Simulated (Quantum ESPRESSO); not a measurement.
## PbS: pressure against volume, fitted and tested on a withheld row

The database entry behind the starting cell differs from later determinations by our own check (about 0.1 % short), so it need not match the best structure at ambient conditions.

System: PbS, 1 Pb and 1 S in the cell, space group Fm-3m. From the study “Grüneisen parameters and expansion of PbS (Fm-3m)”.

Method: DFT PBE+D3(BJ), scalar-relativistic, plane waves, GBRV ultrasoft pseudopotentials (Quantum ESPRESSO 7.5). Settings shared by all rows: cutoff 40 Ry, 10×10×10 k-mesh, fixed occupations, SCF threshold 1.00e-12 Ry. The q-mesh is coarse, and the expansion can converge slowly with it.

Each row is one run; the cell is scaled evenly and the fractional positions agree within 0.0002.

Computed values, one withheld (times on 8 MPI ranks of Arm Neoverse N1, shared host):

| volume (Å³/atom) | pressure (GPa) | time |
| --- | --- | --- |
| 25.277 | ? | 8.2 s |
| 25.668 | 0.900 | 7.9 s |
| 26.059 | 0.000 | 8.2 s |
| 26.45 | -0.829 | 12 s |
| 26.841 | -1.594 | 11 s |
| 27.362 | -2.513 | 12 s |

Fit the rows given and predict the pressure at volume = 25.277 Å³/atom.

**Law.** The bulk modulus is B = −dP/d ln V, and it changes with volume, so the pressure is fitted as a parabola in u = ln(V/26.45). In symbols, P = c0 + c1 u + c2 u², with pressure in GPa.

**Fit.** Least squares on 5 rows gives c0 = -0.8297, c1 = -53.8871 and c2 = 124.751.

| volume (Å³/atom) | u | computed | fit | computed − fit |
| --- | --- | --- | --- | --- |
| 25.668 | -0.030011 | 0.900 | 0.8999 | 0.0001 |
| 26.059 | -0.014893 | 0.000 | 0.0005 | -0.0005 |
| 26.45 | 0 | -0.829 | -0.8297 | 0.0007 |
| 26.841 | 0.014674 | -1.594 | -1.5936 | -0.0004 |
| 27.362 | 0.033899 | -2.513 | -2.5131 | 0.0001 |

At V = 26.45, where u = 0, the slope gives B = −dP/d ln V = 53.9 GPa. The fit crosses zero pressure at u = -0.0149, V = 26.06 Å³/atom.

**Prediction.** At volume = 25.277 Å³/atom, u = -0.045361, so the law predicts 1.8714 GPa. The computed value is 1.874 GPa, 0.0026 above the prediction (0.1 % of it). The row lies beyond the fitted rows, so this is an extrapolation. The miss is 6.1 times the rms residual of the fit, 0.0004.

[Hosts, paths, dates, database ids (printed as entryN), source tags and the programs' standing remarks are cut or masked in the printed files.]

[A step with changed settings may run another functional than the one named; its input shows which.]
